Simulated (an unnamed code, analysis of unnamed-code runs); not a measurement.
# C (Fd-3m): N3V, q = 0, part 2 of 2

One charge state (0) of a complex in C (Fd-3m), run in a cell of 216 host atoms with 1 site emptied and 3 N put on sites of the host.

unnamed code; plane-wave PAW DFT, PBEsol; relaxation and single points of a defect supercell.

So far: Set-up; Relaxing the atoms, PBEsol.

## (3) Single point on the relaxed structure

Level of this step: plane-wave PAW DFT, PBEsol; single point of a neutral defect supercell on the structure relaxed with PBEsol (unnamed code).

This run also reports how far each state near the gap is spread, and the spin density at the nuclei.

Contents of q0_M1.point/input.yaml:

```yaml
crystal:
  checkpoint: "../q0_M1.relax_smeared.run"
  host: checkpoint
basis:
  ecutwfc: 420
  xc_grid: 2
hamiltonian:
  xc: pbesol
kpoints:
  mp_grid: { grid: [1, 1, 1] }
magnetization:
  spin_polarized: true
  initial_magnetization: 1
  spin_locking: { lock_magnetization: hard }
scf:
  occupations: { method: fermi_dirac, width: 0.01 }
  max_iter: 100
output:
  forces: true
  eigenvalues: true
  charged_corrections:
    epsilon: 5.87
    static_epsilon: 5.87
    defect_position: [0.416667, 0.416667, 0.416667]
  eigenstates: { localisation: true }
  populations: true
  efg: {}
  band_densities: [{ bands: [v1, v1] }, { bands: [c1, c1] }]
  write_density: true
  write_potential: true
  volumetric_format: npy
checkpoint:
  read: "../q0_M1.relax_smeared.run"
  write: "../q0_M1.point.run"
  compress: false
  write_wavefunctions: false
  write_every: 100000
```

Started as:

```
$ dft run input.yaml --threads 4 --pin off --max-ram 18841MiB --backend cpu --events-out ev --progress --plain --runs-dir out
```

Numbers of over 12 decimals in the logs are rounded to 6 here.

Log:

```text
[...]
Warning: the atoms were moved onto the symmetric positions of the space group found under crystal.symmetry.tolerance 1.0e-5 (fractional; [...]
Warning: checkpoint.read: the run can stay near the saved state's solution: 26 site(s) moved relative to the saved geometry (max |Δs| = 2.770e-6 fractional); [...]
crystal.checkpoint: the structure is that of <dir>, a `relax` run, at its step 6: its result, under pbesol at a charge of 0 e; 215 atoms read, 0 with a starting moment; crystal.structure_sha256 for this input is
[...]
Crystal: 215 atoms, lattice volume = 1211.836 Å³
Basis set: ecut = 420 eV, 23703 PW (Γ), exchange–correlation on 144×144×144 points (8 copies of the dense FFT grid, shifted against one another)
Bands: 647, of which v1, the nominal top of the filled ones, is band 432 counted from 1 (431 counted from 0)
Symmetry: 6 space group operations
[...]
k-points: 1
[...]
Starting moments: Σ|m| = 1 μB on 215 of 215 sites; this step starts from the density that it was given
[...]
iter 1 solved again at ethr=7.35e-8 eV; its pass at ethr=3.10e-3 eV (dr2=6.34e-4 eV) is discarded
SCF iter   1: F=—  HF=-53423.123854 eV  |F-HF|=—  |Δ(HF+E_count)|=         —  Δρ=1.60e-6 (↑1.60e-6 ↓1.57e-6)  dr2=5.76e-8  dr2_m=1.67e-9  M=1.000 μB ∫|m|=1.133 μB  β_m=0.30  ethr=7.35e-8  ⟨swp⟩=11.0  Hψ=10960  notcnv=0  defer=3
eigensolver tolerance schedule: the retry pair's looser diagonalisation over-reported the residual by 11019.01 of it (diagonalisation noise at 0.35 of the residual, at the tolerance the schedule requests for it); [...]
[...]
SCF iter   2: F=—  HF=-53423.125840 eV  |F-HF|=—  |Δ(HF+E_count)|=   1.99e-3  Δρ=1.15e-6 (↑1.15e-6 ↓1.14e-6)  dr2=2.80e-8  dr2_m=8.65e-10  M=1.000 μB ∫|m|=1.133 μB  β_m=0.64  ethr=6.67e-12  ⟨swp⟩=16.0  Hψ=9283  notcnv=0
SCF iter   3: F=-53423.125840 eV  HF=-53423.125840 eV  |F-HF|=1.20e-9  |Δ(HF+E_count)|=   1.86e-9  Δρ=2.08e-7 (↑2.08e-7 ↓1.93e-7)  dr2=1.96e-9  dr2_m=1.02e-11  M=1.000 μB ∫|m|=1.133 μB  ethr=3.25e-12  ⟨swp⟩=5.0  Hψ=5683  notcnv=0
SCF 1 converged in 3 iterations: F = -53423.125840 eV  dr2 = 1.96e-9
[...]
SCF converged after 3 iterations
Magnetization: 1.0000 μB (432.0000 up, 431.0000 down)
Absolute magnetization: 1.1334 μB (∫|ρ↑−ρ↓|, with the PAW one-centre terms)
[...]
Per-site moments (μB) at R_I (Å): [(0.000169275, 0.634198), (8.511690760101171e-5, 0.633751), (8.511690760099558e-5, 0.633751), [... 212 left out ...]
Free energy (F): -53423.125840 eV
[...]
Internal energy: -53423.125840 eV  (E = F + TS)
E sigma→0 (E₀):  -53423.125840 eV
Fermi energy:    15.033906 (↑ 15.912092, ↓ 14.667486) eV
[...]
--- Forces (eV/Å), atoms counted from 1 ---
  atom   1  C     -0.00003426    -0.00003426    -0.00024384
  atom   2  C     -0.00004671    -0.00004176     0.00006682
  [... 13 atoms left out ...]
  atom  16  C      0.00266186     0.00266186    -0.00281038
  [... 22 atoms left out ...]
  atom  39  C      0.00266186     0.00281038    -0.00266186
  [... 46 atoms left out ...]
  atom  86  C      0.00281038     0.00266186    -0.00266186
  [... 15 atoms left out ...]
  atom 102  C     -0.00090655    -0.00071383     0.00071383
  atom 103  C     -0.00071383    -0.00090655     0.00071383
  [... 1 atom left out ...]
  atom 105  N     -0.00101761    -0.00101761     0.00286520
  atom 106  N     -0.00101761    -0.00286520     0.00101761
  atom 107  N     -0.00286520    -0.00101761     0.00101761
  atom 108  C     -0.00108118    -0.00108118     0.00108118
  [... 2 atoms left out ...]
  atom 111  C     -0.00071383    -0.00071383     0.00090655
  [... 104 atoms left out ...]
  max |Σ_I F_I| component: 1.07e-5 eV/Å
--- PAW observables at the nuclei: V_zz in 10²¹ V/m², potentials from the cell's mean, atoms counted from 1 ---
  [... 30 lines on atoms farther from the defect left out ...]
  atom  16  C  V_zz =    +1.676534   η = 0.0265   by run symmetry: allowed
            electrostatic potential = -418.342066 V   contact ρ = 859.118339 e/Å³   contact ρ_s (e/Å³): all electrons +0.002862, valence +0.006270
  [... 44 lines on atoms farther from the defect left out ...]
  atom  39  C  V_zz =    +1.676534   η = 0.0265   by run symmetry: allowed
[...]
atom  86  C  V_zz =    +1.676534   η = 0.0265   by run symmetry: allowed
[...]
atom 102  C  V_zz =    -0.721937   η = 0.5727   by run symmetry: allowed
[...]
atom 103  C  V_zz =    -0.721937   η = 0.5727   by run symmetry: allowed
[...]
atom 105  N  V_zz =   -12.953502   η = 0.0099   by run symmetry: allowed
[...]
atom 106  N  V_zz =   -12.953502   η = 0.0099   by run symmetry: allowed
[...]
atom 107  N  V_zz =   -12.953502   η = 0.0099   by run symmetry: allowed
[...]
atom 108  C  V_zz =    -0.467697   η = 0.0000   by run symmetry: allowed
[...]
atom 111  C  V_zz =    -0.721937   η = 0.5727   by run symmetry: allowed
[...]
--- Band table (eV) ---
[...]
--- Löwdin populations: 215 sites ---
  site symbol       q [e]    m [muB]
     0      C      3.9870     0.0003
     1      C      3.9871     0.0002
  [... 13 atoms left out ...]
    15      C      3.8928     0.0019
  [... 22 atoms left out ...]
    38      C      3.8928     0.0019
  [... 46 atoms left out ...]
    85      C      3.8928     0.0019
  [... 15 atoms left out ...]
   101      C      3.9819    -0.0235
   102      C      3.9819    -0.0235
  [... 1 atom left out ...]
   104      N      5.1827     0.0247
   105      N      5.1827     0.0247
   106      N      5.1827     0.0247
   107      C      4.0249     0.7313
  [... 2 atoms left out ...]
   110      C      3.9819    -0.0235
  [... 104 atoms left out ...]
  spilling = 0.003355 (of n_electrons = 863.000000)
--- Band densities, each state counted as filled ---
  window                                       electrons  max residual (eV)  cut levels
  bands: [v1, v1]                    1.000000 + 1.000000             2.2e-5           0
  bands: [c1, c1]                    1.000000 + 1.000000             3.2e-6           2
```

It took 1.7 min on 4 threads of Arm Neoverse V1, shared host; peak memory 3.8 GiB.

The column dr2 measures how far the density is from self-consistency, as an energy; F and HF (Harris–Foulkes) agree once it is small.

States next to the filling edge at the first k-point, on the run's own zero (eigenstates.tsv). The participation number counts the atoms that a state is spread over, of 215; bands count from 0.

| spin | band | energy (eV) | occupation | participation | largest share on | share |
| --- | --- | --- | --- | --- | --- | --- |
| down | 425 | 11.992 | 1.00 | 147.5 | C171 | 0.02 |
| down | 426 | 12.970 | 1.00 | 29.4 | N105 | 0.13 |
| down | 427 | 12.970 | 1.00 | 29.4 | N106 | 0.16 |
| down | 428 | 13.252 | 1.00 | 199.6 | C108 | 0.02 |
| down | 429 | 13.660 | 1.00 | 22.2 | N106 | 0.15 |
| down | 430 | 13.660 | 1.00 | 22.2 | N107 | 0.19 |
| down | 431 | 15.668 | 0.00 | 3.9 | C108 | 0.50 |
| down | 432 | 17.435 | 0.00 | 202.4 | C86 | 0.01 |
| down | 433 | 17.435 | 0.00 | 202.4 | C37 | 0.01 |
| down | 434 | 17.472 | 0.00 | 191.3 | C108 | 0.01 |
| down | 435 | 17.490 | 0.00 | 200.5 | C53 | 0.01 |
| up | 426 | 12.946 | 1.00 | 26.9 | N106 | 0.13 |
| up | 427 | 12.946 | 1.00 | 26.9 | N105 | 0.17 |
| up | 428 | 13.182 | 1.00 | 143.6 | C108 | 0.05 |
| up | 429 | 13.634 | 1.00 | 25.1 | N106 | 0.17 |
| up | 430 | 13.634 | 1.00 | 25.1 | N107 | 0.16 |
| up | 431 | 14.400 | 1.00 | 5.1 | C108 | 0.43 |
| up | 432 | 17.432 | 0.00 | 202.5 | C153 | 0.01 |
| up | 433 | 17.432 | 0.00 | 202.5 | C74 | 0.01 |
| up | 434 | 17.452 | 0.00 | 193.3 | C14 | 0.01 |
| up | 435 | 17.486 | 0.00 | 200.8 | C148 | 0.01 |
| up | 436 | 17.486 | 0.00 | 200.8 | C160 | 0.01 |

Under PBEsol at the zone centre alone, the highest filled state is spin up, spread over 5 of 215 atoms, and the lowest empty one, 1.27 eV above it, is spin down, spread over 4 of 215 atoms.

Valence electrons by atom (Löwdin), nearest atoms first, with the excess over far atoms of the same element, which can also hold differences between inequivalent host sites (the log counts sites from 0):

| atom | distance from the centre (Å) | electrons | excess |
| --- | --- | --- | --- |
| N105 | 1.65 | 5.183 | - |
| N106 | 1.65 | 5.183 | - |
| N107 | 1.65 | 5.183 | - |
| C108 | 1.68 | 4.025 | 0.038 |
| C16 | 2.49 | 3.893 | -0.094 |
| C39 | 2.49 | 3.893 | -0.094 |
| C86 | 2.49 | 3.893 | -0.094 |
| C102 | 2.49 | 3.982 | -0.005 |

The largest moments in the atoms' spheres: C108 0.31, C122 0.03, C200 0.03, C169 0.03, N106 0.02, N105 0.02 μB.

Isotropic hyperfine couplings from the contact spin densities (Fermi contact term with core polarisation, no dipolar part), the largest:

| atom | isotope | distance from the centre (Å) | contact spin density (e/Å³) | A (MHz) |
| --- | --- | --- | --- | --- |
| C108 | 13C | 1.68 | 1.13 | 188.0 |
| C122 | 13C | 3.88 | 0.213 | 35.4 |
| C169 | 13C | 3.88 | 0.213 | 35.4 |
| C200 | 13C | 3.88 | 0.213 | 35.4 |
| C102 | 13C | 2.49 | -0.0987 | -16.4 |
| C103 | 13C | 2.49 | -0.0987 | -16.4 |
| C111 | 13C | 2.50 | -0.0987 | -16.4 |
| N105 | 14N | 1.65 | 0.179 | 8.6 |
| N106 | 14N | 1.65 | 0.179 | 8.6 |
| N107 | 14N | 1.65 | 0.179 | 8.6 |

Spin density in the ac plane at fractional y = 0.417, through the centre, with atoms of C within 0.45 Å of it.

Ten even steps from '0' (-1.58 × 1e-2 e/Å³) to '9' (9.44 × 1e-2 e/Å³), each cell a mean:
```
111111111111111111111111111111
111111111111111111111111111111
111111111111111111111111111111
111111111111111111111111111111
111111111111111111111111111111
111111111111111111111111111111
111111111111111111111111111111
111111111111111111111111111111
111111111111111111111111111111
111111111111111111111111111111
111111111111111111111111111111
111111111111111111111111111111
111111111111111111111111111111
111111111111112221111111111111
111111111111246632111111111111
111111111111269941111111111111
111111111111246410111111111111
111111111111122100111111111111
111111111111111111222111111111
111111111111111111232111111111
111111111111111111121111111111
111111111111111111111121111111
111111111111111111111111111111
111111111111111111111111111111
```
Columns run along a (10.7 Å), rows up along c (10.7 Å). Atoms in or near the plane, at fractional coordinates: C at (0.08, 0.08), C at (0.25, 0.25), C at (0.08, 0.42), C at (0.25, 0.58), C at (0.08, 0.75), C at (0.25, 0.92), C at (0.42, 0.08), C at (0.58, 0.25), C at (0.58, 0.58), C at (0.42, 0.75), C at (0.58, 0.92), C at (0.75, 0.08), C at (0.92, 0.25), C at (0.75, 0.42) and more.

Valence density in the ac plane at fractional y = 0.417, through the centre, with atoms of C within 0.45 Å of it. It is the smooth field of the valence electrons, not physical close to the nuclei.

Ten even steps from '_' (0.1 e/Å³) to '@' (1.8 e/Å³), each cell a mean:
```
::........--++****==::..__....--++****==::..__....--++****==
::______..--##@@@@**::______..--##@@@@**::______..--##@@@@**
::______..--##@@%%++::______..--##@@%%++::______..--##@@%%++
::::..::::----====--::::....::----====--::::..::::----====--
--++****==::........--++****==::..__....--++****==::..__....
--##@@@@**::______..--##@@@@**::______..--##@@@@**::______..
--##@@%%++::______..--##@@%%++::______..--##@@%%++::______..
----====--::::....::--======--::::....::----====--::::..::::
::........--++****==::........--++****==::..__....--++****==
::______..--##@@@@**::______..--##@@@@**::______..--##@@@@**
::______..--##@@##++..______..--**%%%%++::______..--##@@%%++
::::..::::--====--::..______..::----==--::::..::::----====--
--++****==::..____....________....__....--++****==::..__....
--##@@@@**::__________________________..--%%@@@@**::______..
--##@@%%++::__________________________..--##@@%%++::______..
----====--::::........________......::::----====--::::..::::
::..__....--++**++--::______..--++****==::..__....--++****==
::______..--##@@@@++..______..--%%@@@@++::______..--##@@@@**
::______..--**%%%%++::______..--##%%%%++::______..--##@@%%++
::::..::::::--====--::::::::::----==----::::..::::----====--
--++****==::..__....--++****==::..__....--++****==::..__....
--##@@@@**::______..--##@@@@**::______..--##@@@@**::______..
--##@@%%++::______..--##@@%%++::______..--##@@%%++::______..
----====--::::..::::----====--::::..::::----====--::::..::::
```
Columns run along a (10.7 Å), rows up along c (10.7 Å). Atoms in or near the plane, at fractional coordinates: C at (0.08, 0.08), C at (0.25, 0.25), C at (0.08, 0.42), C at (0.25, 0.58), C at (0.08, 0.75), C at (0.25, 0.92), C at (0.42, 0.08), C at (0.58, 0.25), C at (0.58, 0.58), C at (0.42, 0.75), C at (0.58, 0.92), C at (0.75, 0.08), C at (0.92, 0.25), C at (0.75, 0.42) and more.

Electrostatic potential energy in the ac plane at fractional y = 0.417, through the centre, with atoms of C within 0.45 Å of it. With pseudopotentials it is smooth inside the atoms' cores, unlike the true potential.

Ten even steps from '0' (-50 eV) to '9' (17 eV), each cell a mean:
```
899998756889999875688999987568
999998300699999830069999983006
999998512799999851279999985127
899988878889998887888999888788
875688999987568899998755889999
830069999983006999998300699999
851279999985127999998512799999
887888999888788899998878889998
899998756889999875688999987568
999998300699999830069999983006
999998512699999841279999985127
899988877899999987888999888788
875688999999999999998756889999
830069999999999999998300699999
851278999999999999998512799999
887888899999999999988878889998
899998755899999975588999987568
999998300699999830069999983006
999998512799999851279999985127
899988878889998888888999888788
875688999987568899998756889999
830069999983006999998300699999
851279999985127999998512799999
887888999888788899988878889998
```
Columns run along a (10.7 Å; values clipped at the 3rd and 97th percentile), rows up along c (10.7 Å). Atoms in or near the plane, at fractional coordinates: C at (0.08, 0.08), C at (0.25, 0.25), C at (0.08, 0.42), C at (0.25, 0.58), C at (0.08, 0.75), C at (0.25, 0.92), C at (0.42, 0.08), C at (0.58, 0.25), C at (0.58, 0.58), C at (0.42, 0.75), C at (0.58, 0.92), C at (0.75, 0.08), C at (0.92, 0.25), C at (0.75, 0.42) and more.

From the caveats of place-levels on the PBEsol run of this state at the zone centre alone, each cut to its opening words:

- charge 0 (1 μB): its only k-point is the zone centre, where a defect's energies can be off by tenths of an eV or more
- charge 0 (1 μB): flagged: stability check not made

## (4) What came out

| Item | Value |
| --- | --- |
| charge | 0 |
| total moment | 1.00 μB, locked in the input |
| energy gained in the first finished relaxation of this state as set up | 13.32 eV, from the randomly displaced start |
| largest displacement from the ideal sites | 0.13 Å |
| atoms nearest to the centre | N 1.65, N 1.65, N 1.65, C 1.68, C 2.49, C 2.49, C 2.49, C 2.49, C 2.49, C 2.50, C 2.50, C 2.50, C 2.51, C 2.51 Å |
| highest filled state at the first k-point | spin up, spread over 5 of 215 atoms |
| lowest empty state at the first k-point | 1.27 eV above it, spin down, spread over 4 of 215 atoms |
| largest contact hyperfine coupling | 188 MHz (13C, C108) |

**Reading.** At charge 0 the cell relaxes by 13.32 eV from its start (a figure that depends in part on that start) in its first finished relaxation; after the last one (PBEsol) atoms stand up to 0.13 Å from the ideal sites; at the first k-point the highest filled state is spread over 5 of 215 atoms and the lowest empty one lies 1.27 eV above it. place-levels (PBEsol) holds charge 0 at 1 μB. The energy fell by 13.321 eV from the randomly displaced start; against the sites as typed, C108 ends farthest off, by 0.13 Å, once the mean shift is taken out. Keep in mind: PBEsol makes the gap too small and tends to spread out bound carriers.

[Logs are printed without paths, hosts, clocks, repeated set-up lines and the standing remarks that a program may print on its own settings, such as how far it seeks lower states.]

[Hosts, paths, dates, database ids (printed as entryN), source tags and the programs' standing remarks are cut or masked in the printed files.]

[A defect's name tells the site on which it was built; relaxed atoms can leave that site.]

[For some hosts the program warned that the k-mesh of the response run may be too coarse for force constants and the static dielectric constant; such warnings are not shown here.]
